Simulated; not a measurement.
# TlSe (Pm-3m): following an unstable mode, part 3 of 3

Which phase does TlSe (Pm-3m) fall into along its unstable mode, and how much energy does it gain?

DFT PBEsol, scalar-relativistic, plane waves, PAW; PAW set soft_1.

So far. Step 5 (Energy along the mode, all amplitudes (two of the runs …): The lowest of the steps tried is at 0.45 Å, 12.0 meV/atom below the parent; the bottom of the well need not coincide with a step. Step 7 (The new phase in its own primitive cell): The largest force component left is 0.094 meV/Å and the pressure is 0.000 GPa, within the tolerances set. The cell now holds 25.08 Å³/atom. The relaxed cell has a, b, c = 7.262, 14.602, 3.784 Å (conventional setting).

### Step 8. Modes of the new phase, k-mesh 6×6×10

A relaxed structure may still be a saddle point, so its zone-centre modes are computed. No field response is asked, since the mesh shows no gap.

The input, input.yaml:

```yaml
crystal:
  lattice:
    - [3.631208805, -7.3011951445, 0.0]
    - [3.631208805, 7.3011951445, 0.0]
    - [0.0, 0.0, 3.7843765609]
  atoms:
    - { symbol: Tl, position: [0.8690282019, 0.6309717981, 0.5] }
    - { symbol: Tl, position: [0.3690282019, 0.1309717981, 0.5] }
    - { symbol: Tl, position: [0.1309717981, 0.3690282019, 0.5] }
    - { symbol: Tl, position: [0.6309717981, 0.8690282019, 0.5] }
    - { symbol: Se, position: [0.75, 0.25, 0.8337932827] }
    - { symbol: Se, position: [0.25, 0.75, 0.1662067173] }
    - { symbol: Se, position: [0.0, 0.0, 0.0] }
    - { symbol: Se, position: [0.5, 0.5, 0.0] }
kpoints:
  mp_grid: { grid: [6, 6, 10] }
hamiltonian:
  xc: pbesol
  pseudopotentials: { kind: paw, paw: { folder: soft_1 }, xc_functional: pbe }
scf:
  occupations: { method: methfessel_paxton, width: 0.2 }
output:
  eigenvalues: true
phonons:
  method: dfpt
```

Run with:

```
dft run input.yaml --threads 4 --pin off --max-ram 10240MiB --backend cpu --events-out ev --progress --plain --runs-dir out
```

Numbers of over 12 decimals in the logs are rounded to 6 here.

Output:

```text
[...]
Crystal: 8 atoms, lattice volume = 200.664 Å³
Basis set: ecut = 420 eV, 3913 PW (Γ), exchange–correlation on 120×120×54 points (8 copies of the dense FFT grid, shifted against one another)
Bands: 70, of which v1, the nominal top of the filled ones, is band 58 counted from 1 (57 counted from 0)
Symmetry: 8 space group operations
k-points: 184 of 360 (irreducible under 1 space group operation, time reversal used)
[...]
SCF iter   1: F=—  HF=-66891.116289 eV  |F-HF|=—  |Δ(HF+E_count)|=         —  Δρ=4.37e-2  dr2=7.45e0  ethr=3.10e-3  ⟨swp⟩=6.5  Hψ=49012  notcnv=0
[...]
SCF iter  14: F=-66888.470370 eV  HF=-66888.470370 eV  |F-HF|=0.00e0  |Δ(HF+E_count)|=    0.00e0  S|Δr|=    0.00e0  Δρ=2.67e-8  dr2=2.20e-12  ethr=1.00e-12  ⟨swp⟩=11.1  Hψ=69646  notcnv=0
SCF 1 converged in 14 iterations: F = -66888.470370 eV  dr2 = 2.20e-12
[...]
DFPT response loops at Γ: preconditioner auto → Kerker (q_TF=auto, 2.490 Å⁻¹) (partly filled bands, converged f_vac=0.000); β = 1.00, the filter's whole step (`scf.mixing.beta` (0.50) is not read by the response loops under this deck's `scf.mixing.preconditioner`; to damp them name `kerker` or `kerker_dos`, under which they read `scf.mixing.beta`, and type it under 1.00, their step now; both keys bind the ground state too); Broyden in place of MSR1
SCF converged after 14 iterations
[...]
Free energy (F): -66888.470370 eV
[...]
Internal energy: -66888.473887 eV  (E = F + TS)
E sigma→0 (E₀):  -66888.471249 eV
Entropy (-TS):   0.003517 eV (0.440 meV/atom)
Fermi energy:    9.364081 eV
[...]
--- Band table (eV; the first three rows and the last of 184) ---
  k-point 0: bands = [... 54 lower, 8.6413, 8.9503, 9.1527, 9.2265, 9.2651, 10.9203, 11.2592, 12.9224, ... 8 higher]
  k-point 1: bands = [... 54 lower, 8.6276, 8.7059, 8.8197, 8.8602, 9.2549, 10.4677, 11.8499, 13.1634, ... 8 higher]
  k-point 2: bands = [... 54 lower, 8.2001, 8.5774, 8.8394, 8.8842, 9.2738, 9.5827, 12.0258, 12.8430, ... 8 higher]
  k-point 183: bands = [... 54 lower, 7.5794, 8.2053, 8.2086, 8.2364, 9.4214, 10.1505, 10.3957, 10.4533, ... 8 higher]
--- Phonons (Γ-DFPT): 9 representative perturbations + reference, on 184 of 360 k-points (Σ response iterations 31) ---
  k mesh reduced under 1 symmetry operation, with k and −k counted as one. Each operation leaves every solved perturbation unchanged. A smaller set is not used because it would not reduce the number of displacements times k-points to solve
  ASR residual: 1.132e-4 → 0.000e0 eV/Å²; symmetrization residual: 5.171e-5 eV/Å²
  ASR residual per site (eV/Å²): 3.97e-5 3.97e-5 3.97e-5 3.97e-5 7.24e-5 7.24e-5 1.13e-4 1.13e-4
  Γ frequencies (cm⁻¹): -70.07 0.00 0.00 0.00 3.99 7.22 14.11 31.31 37.40 37.41 48.29 50.56 51.31 57.63 64.32 68.91 75.62 86.25 88.55 90.23 94.51 104.92 108.74 122.08
  non-analytic LO–TO correction: not included (Born effective charges unavailable; polar crystals: no LO–TO splitting at Γ)
```

Elapsed: 22 min, on 4 threads of Arm Neoverse V1, shared host; peak memory 6.2 GiB; 87 min of CPU time.

Numbers from this step:

```yaml
sum_rule_residual_before_enforcement: 1.13e-4 eV/Å²
point_group: mmm
highest_optical_mode_at_the_zone_centre_no_lo_to_term: 122.1 cm⁻¹
lowest_optical_zone_centre_mode: -70.07 cm⁻¹
```

Patterns of degenerate modes are one choice out of their space. The modes at Γ (shares of kinetic energy by element, %) (negative means imaginary):

| mode | frequency (cm⁻¹) | symmetry | Tl % | Se % |
| --- | --- | --- | --- | --- |
| 1 | -70.1 | B2u | 0 | 100 |
| 2 | 0.0 | acoustic | 72 | 28 |
| 3 | 0.0 | acoustic | 72 | 28 |
| 4 | 0.0 | acoustic | 72 | 28 |
| 5 | 4.0 | B1g | 100 | 0 |
| 6 | 7.2 | B3u | 91 | 9 |
| 7 | 14.1 | B3g | 94 | 6 |
| 8 | 31.3 | B2g | 75 | 25 |
| 9 | 37.4 | not assigned | 21 | 79 |
| 10 | 37.4 | not assigned | 10 | 90 |
| 11 | 48.3 | B1u | 40 | 60 |
| 12 | 50.6 | Au | 84 | 16 |
| 13 | 51.3 | B1g | 100 | 0 |
| 14 | 57.6 | Ag | 32 | 68 |
| 15 | 64.3 | B2u | 19 | 81 |
| 16 | 68.9 | B3g | 82 | 18 |
| 17 | 75.6 | B1u | 6 | 94 |
| 18 | 86.2 | B2g | 25 | 75 |
| 19 | 88.5 | B3u | 27 | 73 |
| 20 | 90.2 | B2u | 9 | 91 |
| 21 | 94.5 | B1u | 61 | 39 |
| 22 | 104.9 | Au | 16 | 84 |
| 23 | 108.7 | Ag | 68 | 32 |
| 24 | 122.1 | B3g | 24 | 76 |

Displacements in mode 1 (-70.1 cm⁻¹), the largest set to 1:
```
Tl1  0.00  0.01  0.00
Tl2  0.00  0.01  0.00
Tl3  0.00  0.01  0.00
Tl4  0.00  0.01  0.00
Se5  0.00  0.27  0.00
Se6  0.00  0.27  0.00
Se7  0.00 -0.31 -1.00
Se8  0.00 -0.31  1.00
```

Displacements in mode 12 (50.6 cm⁻¹), the largest set to 1:
```
Tl1  0.00  1.00  0.00
Tl2  0.00 -1.00  0.00
Tl3  0.00  1.00  0.00
Tl4  0.00 -1.00  0.00
Se5  0.00  0.00  0.00
Se6  0.00  0.00  0.00
Se7  1.00  0.00  0.00
Se8 -1.00  0.00  0.00
```

Before it was imposed, the acoustic sum rule was missed by 1.1e-4 eV/Å². Small misses are needed for a sound result but don't prove that mesh and cutoff are converged. The lowest optical mode is imaginary, 70.1i cm⁻¹, so the energy falls along it.

### Step 9. The phases reached

The phases reached along the modes that were followed are set side by side.

Energies are those of the first relaxation, on the mesh of the frozen mode; space group, volume and gap are those of the last relaxation. Phases, by row:

| mode frozen in | space group | energy from parent (meV/atom) | volume (Å³/atom) | gap on mesh (eV) | lowest zone-centre optical mode (cm⁻¹) | largest shift (Å) |
| --- | --- | --- | --- | --- | --- | --- |
| parent | Pm-3m | 0 | 24.35 | 0 | – | – |
| q = (0, -0.5, -0.5), 95i cm⁻¹ | P4/nmm | -71.39 | 26.05 | 0 | 35.9 | 0.588 |
| q = (0, 0.25, -0.5), 69i cm⁻¹ | Cmme | -23.83 | 25.08 | 0 | -70.1 | 0.629 |

### Step 10. What came out

| Item | Value |
| --- | --- |
| unstable mode of the parent | q = (0, 0.25, -0.5), 69i cm⁻¹ |
| depth at the lowest point sampled | 12.0 meV/atom |
| largest atomic shift at that point | 0.45 Å |
| space group reached (within 0.01 Å) | Cmme |
| energy gained over the parent (first relaxation, on the mesh of the frozen mode) | 23.8 meV/atom |
| volume per atom, phase reached | 25.1 Å³ |
| lowest optical zone-centre mode, phase reached | -70.1 cm⁻¹ |
| highest optical mode at the zone centre (no LO-TO term), phase reached | 122 cm⁻¹ |

**Reading.** Along this mode the structure falls into Cmme, 23.8 meV/atom below the parent. At the parent's cell the well is 11.97 meV/atom deep on the steps tried, with its lowest point at a shift of 0.45 Å. Relaxing atoms and cell changes the gain by +11.87 meV/atom against the lowest step (energies at zero smearing). The new phase still has an imaginary mode at the zone centre of its cell, so it is a saddle point on the way to a lower structure. Of the 2 patterns followed to their end from this parent, this one ends 47.6 meV/atom above the lowest, P4/nmm. Each path keeps the symmetry of its pattern, so a lower phase may lie along a pattern not tried. With no gap, or one that is small against the smearing, the frequencies hang on the k mesh and the smearing, most of all near Kohn anomalies. The phonon runs are without spin polarisation, although the cell has an odd electron count. Spin-orbit coupling is left out, which can matter for the heavy elements here. The PAW files were made for PBE and serve the other functionals too. A phonon run warned that its eigensolver left some bands unconverged in a pass.

[Logs are printed without paths, hosts, clocks, repeated set-up lines and the standing remarks that a program may print on its own settings, such as how far it seeks lower states.]

[Hosts, paths, dates, database ids (printed as entryN), source tags and the programs' standing remarks are cut or masked in the printed files.]
